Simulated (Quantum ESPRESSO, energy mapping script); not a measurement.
# CrBr2: exchange couplings from total energies (strain in the xy plane +1 %), part 2 of 2

Wanted: the magnetic order of CrBr2, its couplings and an estimate of its ordering temperature, by PBE+U (3.5 eV), QE, GBRV.

PBE with U = 3.5 eV on Cr d, ortho-atomic projectors; plane waves, U on orthogonalised atomic orbitals unless named otherwise, collinear spin, no spin–orbit coupling.

So far. Step 3 (Order 2: compensated +−, cell A of 6 atoms): The run ends antiferromagnetic, 0.81 meV a magnetic atom below the parallel order of its cell, a difference that unlike orbital or electronic states can set, not exchange alone. Step 4 (Order 3: parallel, cell B of 6 atoms): The run ends ferromagnetic. For each magnetic atom its energy differs from the parallel run of the first cell by 0.14 meV, an error that one common reference would have brought in.

## (5) Run 4 (compensated +−; cell B, 6 atoms)

Level of this step: PBE with U = 3.5 eV on Cr d, ortho-atomic projectors, GBRV potentials (Quantum ESPRESSO).

This order reverses 0 of the 2 neighbours at 3.70 Å, 4 of the 4 neighbours at 4.21 Å and 2 of the 2 neighbours at 6.51 Å, counted for an average magnetic atom.

The input, pw.in:

```
&control
  calculation = 'scf'
  prefix = 'pw'
  outdir = './tmp/'
  pseudo_dir = './pseudo/'
  verbosity = 'low'
/
&system
  ibrav = 0
  nat = 6
  ntyp = 3
  ecutwfc = 45
  ecutrho = 360
  nbnd = 40
  occupations = 'smearing'
  smearing = 'fd'
  degauss = 0.00367493
  nspin = 2
  starting_magnetization(1) = 0.2143
  starting_magnetization(2) = -0.2143
/
&electrons
  conv_thr = 1.5e-08
  electron_maxstep = 120
  mixing_beta = 0.3
  mixing_mode = 'plain'
/
ATOMIC_SPECIES
  Cr1 51.9961 Cr.upf
  Cr2 51.9961 Cr.upf
  Br 79.9040 Br.upf
CELL_PARAMETERS angstrom
  0.00000000 -3.69873110 0.00000000
  -3.04800022 1.84936555 -6.46594600
  7.56423138 0.00000000 0.00000000
ATOMIC_POSITIONS crystal
  Cr1 0.00000000 0.00000000 0.00000000
  Cr2 0.50000000 0.00000000 0.50000000
  Br 0.88338600 0.76677200 0.52916000
  Br 0.38338600 0.76677200 0.02916000
  Br 0.61661400 0.23322800 0.97084000
  Br 0.11661400 0.23322800 0.47084000
K_POINTS automatic
  6 6 3 0 0 0
HUBBARD {ortho-atomic}
U Cr1-3d 3.5
U Cr2-3d 3.5
```

Command:

```
OMP_NUM_THREADS=1 mpirun -n 4 pw.x -nk 4 -in pw.in > pw.out
```

The program printed:

```text
[banner, memory and clock lines left out]
Program PWSCF v.7.5 starts
[...]
unit-cell volume          =    1220.8048 (a.u.)^3
     number of atoms/cell      =            6
[...]
number of electrons       =        56.00
     number of Kohn-Sham states=           40
     kinetic-energy cutoff     =      45.0000  Ry
     charge density cutoff     =     360.0000  Ry
[...]
The total energy is F=E-TS. E is the sum of the following terms:
     one-electron contribution =    -348.45234090 Ry
     hartree contribution      =     188.71491287 Ry
     xc contribution           =    -149.86649564 Ry
     ewald contribution        =    -229.04568349 Ry
     Hubbard energy            =       0.11742688 Ry
     total magnetization       =     0.00 Bohr mag/cell
     absolute magnetization    =     8.54 Bohr mag/cell
     convergence has been achieved in  12 iterations
[key lines of the parts left out:]
!    total energy              =    -538.53218027 Ry
the Fermi energy is     4.2137 ev
```

It took 1.9 min on 4 MPI ranks of Arm Neoverse V1, shared host; peak memory 1.3 GiB; 7.8 min of CPU time.

The run ends antiferromagnetic, 4.61 meV a magnetic atom below the parallel order of its cell, a difference that unlike orbital or electronic states can set, not exchange alone.

## (6) Order 5: parallel, cell C of 6 atoms

The parallel order again, as the reference for this cell.

This run holds the same structure in another cell (b 7.384 → 4.210 Å, c 7.564 → 13.015 Å, α 114.4 → 95.8°, γ 104.5 → 116.1°).

The input, pw.in:

```
&control
  calculation = 'scf'
  prefix = 'pw'
  outdir = './tmp/'
  pseudo_dir = './pseudo/'
  verbosity = 'low'
/
&system
  ibrav = 0
  nat = 6
  ntyp = 2
  ecutwfc = 45
  ecutrho = 360
  nbnd = 44
  occupations = 'smearing'
  smearing = 'fd'
  degauss = 0.00367493
  nspin = 2
  starting_magnetization(1) = 0.2143
/
&electrons
  conv_thr = 1.5e-08
  electron_maxstep = 120
  mixing_beta = 0.3
  mixing_mode = 'plain'
/
ATOMIC_SPECIES
  Cr 51.9961 Cr.upf
  Br 79.9040 Br.upf
CELL_PARAMETERS angstrom
  0.00000000 -3.69873110 0.00000000
  -3.78211569 1.84936555 0.00000000
  1.46823094 0.00000000 -12.93189200
ATOMIC_POSITIONS crystal
  Cr 0.00000000 0.00000000 0.50000000
  Cr 0.00000000 0.00000000 0.00000000
  Br 0.35422600 0.70845200 0.38338600
  Br 0.35422600 0.70845200 0.88338600
  Br 0.64577400 0.29154800 0.11661400
  Br 0.64577400 0.29154800 0.61661400
K_POINTS automatic
  6 6 2 0 0 0
HUBBARD {ortho-atomic}
U Cr-3d 3.5
```

The program printed:

```text
[banner, memory and clock lines left out]
Program PWSCF v.7.5 starts
[...]
unit-cell volume          =    1220.8048 (a.u.)^3
     number of atoms/cell      =            6
[...]
number of electrons       =        56.00
     number of Kohn-Sham states=           44
     kinetic-energy cutoff     =      45.0000  Ry
     charge density cutoff     =     360.0000  Ry
[...]
The total energy is F=E-TS. E is the sum of the following terms:
     one-electron contribution =    -348.46055418 Ry
     hartree contribution      =     188.72815169 Ry
     xc contribution           =    -149.87010156 Ry
     ewald contribution        =    -229.04568349 Ry
     Hubbard energy            =       0.11667940 Ry
     total magnetization       =     8.00 Bohr mag/cell
     absolute magnetization    =     8.55 Bohr mag/cell
     convergence has been achieved in  13 iterations
[key lines of the parts left out:]
!    total energy              =    -538.53150813 Ry
the Fermi energy is     4.3054 ev
```

Elapsed: 1.9 min, on 4 MPI ranks; peak memory 1.3 GiB; 7.8 min of CPU time.

The run ends ferromagnetic. For each magnetic atom its energy differs from the parallel run of the first cell by 0.11 meV, an error that one common reference would have brought in.

## (7) Run 6 (compensated +−; cell C, 6 atoms)

This order reverses 0 of the 2 neighbours at 3.70 Å, 0 of the 4 neighbours at 4.21 Å and 2 of the 2 neighbours at 6.51 Å, counted for an average magnetic atom.

Edit pw.in of step 6 so:

```diff
@@ -10,6 +10,6 @@
   nat = 6
-  ntyp = 2
+  ntyp = 3
   ecutwfc = 45
   ecutrho = 360
-  nbnd = 44
+  nbnd = 40
   occupations = 'smearing'
@@ -19,2 +19,3 @@
   starting_magnetization(1) = 0.2143
+  starting_magnetization(2) = -0.2143
 /
@@ -27,3 +28,4 @@
 ATOMIC_SPECIES
-  Cr 51.9961 Cr.upf
+  Cr1 51.9961 Cr.upf
+  Cr2 51.9961 Cr.upf
   Br 79.9040 Br.upf
@@ -34,4 +36,4 @@
 ATOMIC_POSITIONS crystal
-  Cr 0.00000000 0.00000000 0.50000000
-  Cr 0.00000000 0.00000000 0.00000000
+  Cr1 0.00000000 0.00000000 0.50000000
+  Cr2 0.00000000 0.00000000 0.00000000
   Br 0.35422600 0.70845200 0.38338600
@@ -43,2 +45,3 @@
 HUBBARD {ortho-atomic}
-U Cr-3d 3.5
+U Cr1-3d 3.5
+U Cr2-3d 3.5
```

The program printed:

```text
[banner, memory and clock lines left out]
Program PWSCF v.7.5 starts
[...]
unit-cell volume          =    1220.8048 (a.u.)^3
     number of atoms/cell      =            6
[...]
number of electrons       =        56.00
     number of Kohn-Sham states=           40
     kinetic-energy cutoff     =      45.0000  Ry
     charge density cutoff     =     360.0000  Ry
[...]
The total energy is F=E-TS. E is the sum of the following terms:
     one-electron contribution =    -348.46082971 Ry
     hartree contribution      =     188.72848001 Ry
     xc contribution           =    -149.87012962 Ry
     ewald contribution        =    -229.04568349 Ry
     Hubbard energy            =       0.11665362 Ry
     total magnetization       =     0.00 Bohr mag/cell
     absolute magnetization    =     8.55 Bohr mag/cell
     convergence has been achieved in  13 iterations
[key lines of the parts left out:]
!    total energy              =    -538.53150919 Ry
the Fermi energy is     4.3537 ev
```

The job ended after 1.8 min (4 MPI ranks; peak memory 1.2 GiB).

The run ends antiferromagnetic, 0.01 meV a magnetic atom below the parallel order of its cell, a difference that unlike orbital or electronic states can set, not exchange alone.

## (8) Parallel start in cell D (6 atoms)

A new cell needs its own zero of energy.

This run holds the same structure in another cell (a 3.699 → 4.210 Å, b 4.210 → 6.715 Å, c 13.015 → 7.384 Å, α 95.8 → 63.9°, β 90.0 → 74.9°, γ 116.1 → 81.8°).

The input, pw.in:

```
&control
  calculation = 'scf'
  prefix = 'pw'
  outdir = './tmp/'
  pseudo_dir = './pseudo/'
  verbosity = 'low'
/
&system
  ibrav = 0
  nat = 6
  ntyp = 2
  ecutwfc = 45
  ecutrho = 360
  nbnd = 44
  occupations = 'smearing'
  smearing = 'fd'
  degauss = 0.00367493
  nspin = 2
  starting_magnetization(1) = 0.2143
/
&electrons
  conv_thr = 1.5e-08
  electron_maxstep = 120
  mixing_beta = 0.3
  mixing_mode = 'plain'
/
ATOMIC_SPECIES
  Cr 51.9961 Cr.upf
  Br 79.9040 Br.upf
CELL_PARAMETERS angstrom
  3.78211569 -1.84936555 0.00000000
  3.78211569 5.54809665 0.00000000
  3.04800022 1.84936555 6.46594600
ATOMIC_POSITIONS crystal
  Cr 0.00000000 0.00000000 0.00000000
  Cr 0.50000000 0.50000000 0.00000000
  Br 0.85204700 0.20627300 0.23322800
  Br 0.35204700 0.70627300 0.23322800
  Br 0.14795300 0.79372700 0.76677200
  Br 0.64795300 0.29372700 0.76677200
K_POINTS automatic
  5 4 4 0 0 0
HUBBARD {ortho-atomic}
U Cr-3d 3.5
```

The program printed:

```text
[banner, memory and clock lines left out]
Program PWSCF v.7.5 starts
[...]
unit-cell volume          =    1220.8048 (a.u.)^3
     number of atoms/cell      =            6
[...]
number of electrons       =        56.00
     number of Kohn-Sham states=           44
     kinetic-energy cutoff     =      45.0000  Ry
     charge density cutoff     =     360.0000  Ry
[...]
The total energy is F=E-TS. E is the sum of the following terms:
     one-electron contribution =    -348.46135385 Ry
     hartree contribution      =     188.72895202 Ry
     xc contribution           =    -149.87012984 Ry
     ewald contribution        =    -229.04568349 Ry
     Hubbard energy            =       0.11668772 Ry
     total magnetization       =     8.00 Bohr mag/cell
     absolute magnetization    =     8.55 Bohr mag/cell
     convergence has been achieved in  13 iterations
[key lines of the parts left out:]
!    total energy              =    -538.53152745 Ry
the Fermi energy is     4.3021 ev
```

Run time: 3 min. Hardware: 4 MPI ranks; peak memory 1.4 GiB.

The run ends ferromagnetic. For each magnetic atom its energy differs from the parallel run of the first cell by -0.02 meV, an error that one common reference would have brought in.

## (9) Run 8 (compensated +−; cell D, 6 atoms)

This order reverses 2 of the 2 neighbours at 3.70 Å, 2 of the 4 neighbours at 4.21 Å and 2 of the 2 neighbours at 6.51 Å, counted for an average magnetic atom.

Edit pw.in of step 8 so:

```diff
@@ -10,6 +10,6 @@
   nat = 6
-  ntyp = 2
+  ntyp = 3
   ecutwfc = 45
   ecutrho = 360
-  nbnd = 44
+  nbnd = 40
   occupations = 'smearing'
@@ -19,2 +19,3 @@
   starting_magnetization(1) = 0.2143
+  starting_magnetization(2) = -0.2143
 /
@@ -27,3 +28,4 @@
 ATOMIC_SPECIES
-  Cr 51.9961 Cr.upf
+  Cr1 51.9961 Cr.upf
+  Cr2 51.9961 Cr.upf
   Br 79.9040 Br.upf
@@ -34,4 +36,4 @@
 ATOMIC_POSITIONS crystal
-  Cr 0.00000000 0.00000000 0.00000000
-  Cr 0.50000000 0.50000000 0.00000000
+  Cr1 0.00000000 0.00000000 0.00000000
+  Cr2 0.50000000 0.50000000 0.00000000
   Br 0.85204700 0.20627300 0.23322800
@@ -43,2 +45,3 @@
 HUBBARD {ortho-atomic}
-U Cr-3d 3.5
+U Cr1-3d 3.5
+U Cr2-3d 3.5
```

The program printed:

```text
[banner, memory and clock lines left out]
Program PWSCF v.7.5 starts
[...]
unit-cell volume          =    1220.8048 (a.u.)^3
     number of atoms/cell      =            6
[...]
number of electrons       =        56.00
     number of Kohn-Sham states=           40
     kinetic-energy cutoff     =      45.0000  Ry
     charge density cutoff     =     360.0000  Ry
[...]
The total energy is F=E-TS. E is the sum of the following terms:
     one-electron contribution =    -348.44934096 Ry
     hartree contribution      =     188.71116976 Ry
     xc contribution           =    -149.86565876 Ry
     ewald contribution        =    -229.04568349 Ry
     Hubbard energy            =       0.11786546 Ry
     total magnetization       =     0.00 Bohr mag/cell
     absolute magnetization    =     8.48 Bohr mag/cell
     convergence has been achieved in  14 iterations
[key lines of the parts left out:]
!    total energy              =    -538.53164798 Ry
the Fermi energy is     4.1996 ev
```

Run time: 2.9 min. Hardware: 4 MPI ranks; peak memory 1.4 GiB; 12 min of CPU time.

The run ends antiferromagnetic, 0.82 meV a magnetic atom below the parallel order of its cell, a difference that unlike orbital or electronic states can set, not exchange alone.

## (10) Order 9: parallel, cell E of 6 atoms

The parallel order again, as the reference for this cell.

This run holds the same structure in another cell (a 4.210 → 3.699 Å, b 6.715 → 6.507 Å, c 7.384 → 7.564 Å, α 63.9 → 96.5°, β 74.9 → 90.0°, γ 81.8 → 90.0°).

The input, pw.in:

```
&control
  calculation = 'scf'
  prefix = 'pw'
  outdir = './tmp/'
  pseudo_dir = './pseudo/'
  verbosity = 'low'
/
&system
  ibrav = 0
  nat = 6
  ntyp = 2
  ecutwfc = 45
  ecutrho = 360
  nbnd = 44
  occupations = 'smearing'
  smearing = 'fd'
  degauss = 0.00367493
  nspin = 2
  starting_magnetization(1) = 0.2143
/
&electrons
  conv_thr = 1.5e-08
  electron_maxstep = 120
  mixing_beta = 0.3
  mixing_mode = 'plain'
/
ATOMIC_SPECIES
  Cr 51.9961 Cr.upf
  Br 79.9040 Br.upf
CELL_PARAMETERS angstrom
  0.00000000 3.69873110 0.00000000
  -0.73411547 0.00000000 6.46594600
  7.56423138 0.00000000 0.00000000
ATOMIC_POSITIONS crystal
  Cr 0.00000000 0.00000000 0.00000000
  Cr 0.50000000 0.00000000 0.50000000
  Br 0.00000000 0.23322800 0.64577400
  Br 0.50000000 0.23322800 0.14577400
  Br 0.00000000 0.76677200 0.35422600
  Br 0.50000000 0.76677200 0.85422600
K_POINTS automatic
  6 4 3 0 0 0
HUBBARD {ortho-atomic}
U Cr-3d 3.5
```

The program printed:

```text
[banner, memory and clock lines left out]
Program PWSCF v.7.5 starts
[...]
unit-cell volume          =    1220.8048 (a.u.)^3
     number of atoms/cell      =            6
[...]
number of electrons       =        56.00
     number of Kohn-Sham states=           44
     kinetic-energy cutoff     =      45.0000  Ry
     charge density cutoff     =     360.0000  Ry
[...]
The total energy is F=E-TS. E is the sum of the following terms:
     one-electron contribution =    -348.46083501 Ry
     hartree contribution      =     188.72850028 Ry
     xc contribution           =    -149.87016310 Ry
     ewald contribution        =    -229.04568349 Ry
     Hubbard energy            =       0.11667728 Ry
     total magnetization       =     8.00 Bohr mag/cell
     absolute magnetization    =     8.55 Bohr mag/cell
     convergence has been achieved in  13 iterations
[key lines of the parts left out:]
!    total energy              =    -538.53150403 Ry
the Fermi energy is     4.3225 ev
```

Elapsed: 1.9 min, on 4 MPI ranks; peak memory 1.2 GiB; 7.7 min of CPU time.

The run ends ferromagnetic. For each magnetic atom its energy differs from the parallel run of the first cell by 0.14 meV, an error that one common reference would have brought in.

## (11) Order 10: compensated +−, cell E of 6 atoms

This order reverses 0 of the 2 neighbours at 3.70 Å, 4 of the 4 neighbours at 4.21 Å and 0 of the 2 neighbours at 6.51 Å, counted for an average magnetic atom.

Edit pw.in of step 10 so:

```diff
@@ -10,6 +10,6 @@
   nat = 6
-  ntyp = 2
+  ntyp = 3
   ecutwfc = 45
   ecutrho = 360
-  nbnd = 44
+  nbnd = 40
   occupations = 'smearing'
@@ -19,2 +19,3 @@
   starting_magnetization(1) = 0.2143
+  starting_magnetization(2) = -0.2143
 /
@@ -27,3 +28,4 @@
 ATOMIC_SPECIES
-  Cr 51.9961 Cr.upf
+  Cr1 51.9961 Cr.upf
+  Cr2 51.9961 Cr.upf
   Br 79.9040 Br.upf
@@ -34,4 +36,4 @@
 ATOMIC_POSITIONS crystal
-  Cr 0.00000000 0.00000000 0.00000000
-  Cr 0.50000000 0.00000000 0.50000000
+  Cr1 0.00000000 0.00000000 0.00000000
+  Cr2 0.50000000 0.00000000 0.50000000
   Br 0.00000000 0.23322800 0.64577400
@@ -43,2 +45,3 @@
 HUBBARD {ortho-atomic}
-U Cr-3d 3.5
+U Cr1-3d 3.5
+U Cr2-3d 3.5
```

The program printed:

```text
[banner, memory and clock lines left out]
Program PWSCF v.7.5 starts
[...]
unit-cell volume          =    1220.8048 (a.u.)^3
     number of atoms/cell      =            6
[...]
number of electrons       =        56.00
     number of Kohn-Sham states=           40
     kinetic-energy cutoff     =      45.0000  Ry
     charge density cutoff     =     360.0000  Ry
[...]
The total energy is F=E-TS. E is the sum of the following terms:
     one-electron contribution =    -348.45317639 Ry
     hartree contribution      =     188.71590061 Ry
     xc contribution           =    -149.86663682 Ry
     ewald contribution        =    -229.04568349 Ry
     Hubbard energy            =       0.11740454 Ry
     total magnetization       =     0.00 Bohr mag/cell
     absolute magnetization    =     8.54 Bohr mag/cell
     convergence has been achieved in  12 iterations
[key lines of the parts left out:]
!    total energy              =    -538.53219155 Ry
the Fermi energy is     4.1760 ev
```

Elapsed: 99 s, on 4 MPI ranks; peak memory 1.2 GiB; 6.6 min of CPU time.

The run ends antiferromagnetic, 4.68 meV a magnetic atom below the parallel order of its cell, a difference that unlike orbital or electronic states can set, not exchange alone.

## (12) From energies to couplings

Each energy difference is a sum of couplings weighted by the pairs that the order reverses. A few near shells are fitted to the differences by least squares. Energies are those extrapolated to zero occupation width, not the free energies F.

The orders side by side; each is measured from the parallel order in the same cell and on the same mesh:

| order | atoms | energy (meV a magnetic atom) | moments (μB) | moments kept as typed | opposed neighbours at 3.70, 4.21, 6.51 Å |
| --- | --- | --- | --- | --- | --- |
| parallel in cell A | 6 | 0.00 | 3.62 | yes | 0, 0, 0 |
| compensated +− in cell A | 6 | -0.81 | 3.61 | yes | 2, 2, 0 |
| parallel in cell B | 6 | 0.00 | 3.62 | yes | 0, 0, 0 |
| compensated +− in cell B | 6 | -4.61 | 3.61 | yes | 0, 4, 2 |
| parallel in cell C | 6 | 0.00 | 3.62 | yes | 0, 0, 0 |
| compensated +− in cell C | 6 | -0.01 | 3.62 | yes | 0, 0, 2 |
| parallel in cell D | 6 | 0.00 | 3.62 | yes | 0, 0, 0 |
| compensated +− in cell D | 6 | -0.82 | 3.61 | yes | 2, 2, 2 |
| parallel in cell E | 6 | 0.00 | 3.62 | yes | 0, 0, 0 |
| compensated +− in cell E | 6 | -4.68 | 3.61 | yes | 0, 4, 0 |

The Heisenberg fit (each pair counts twice, positive J is ferromagnetic):

| pair | distance (Å) | neighbours | J (meV) |
| --- | --- | --- | --- |
| Cr–Cr | 3.70 | 2 | 0.378 |
| Cr–Cr | 4.21 | 4 | -0.579 |
| Cr–Cr | 6.51 | 2 | 0.00493 |
| Cr–Cr | 7.39 | 6 | -0.00440 |

## (13) Results

| Quantity | Value |
| --- | --- |
| couplings | not to be trusted |

What this shows: The warning signs here (open shells started apart) can come from unlike orbital states, and these open shells were not started from one set of occupation matrices, so the fitted couplings are not taken as the crystal's.

10 further runs of the session are left out of this account and of its counts and ranges: runs hit by known faults of a program or its files, repeats, responses too ill-conditioned to give a U, cells squeezed past sense, harmless faults, or fits whose shells could not be counted again from the structure.

[Logs and program files are shortened in this print: banners, set-up blocks, solver, clock and traceback lines can be left out without a mark of their own.]

[Logs are printed without paths, hosts, clocks, repeated set-up lines and the standing remarks that a program may print on its own settings, such as how far it seeks lower states.]

[Hosts, paths, dates, database ids (printed as entryN), source tags and the programs' standing remarks are cut or masked in the printed files.]

[Where a cell is said to come from a database of computed structures, the database is the Materials Project.]
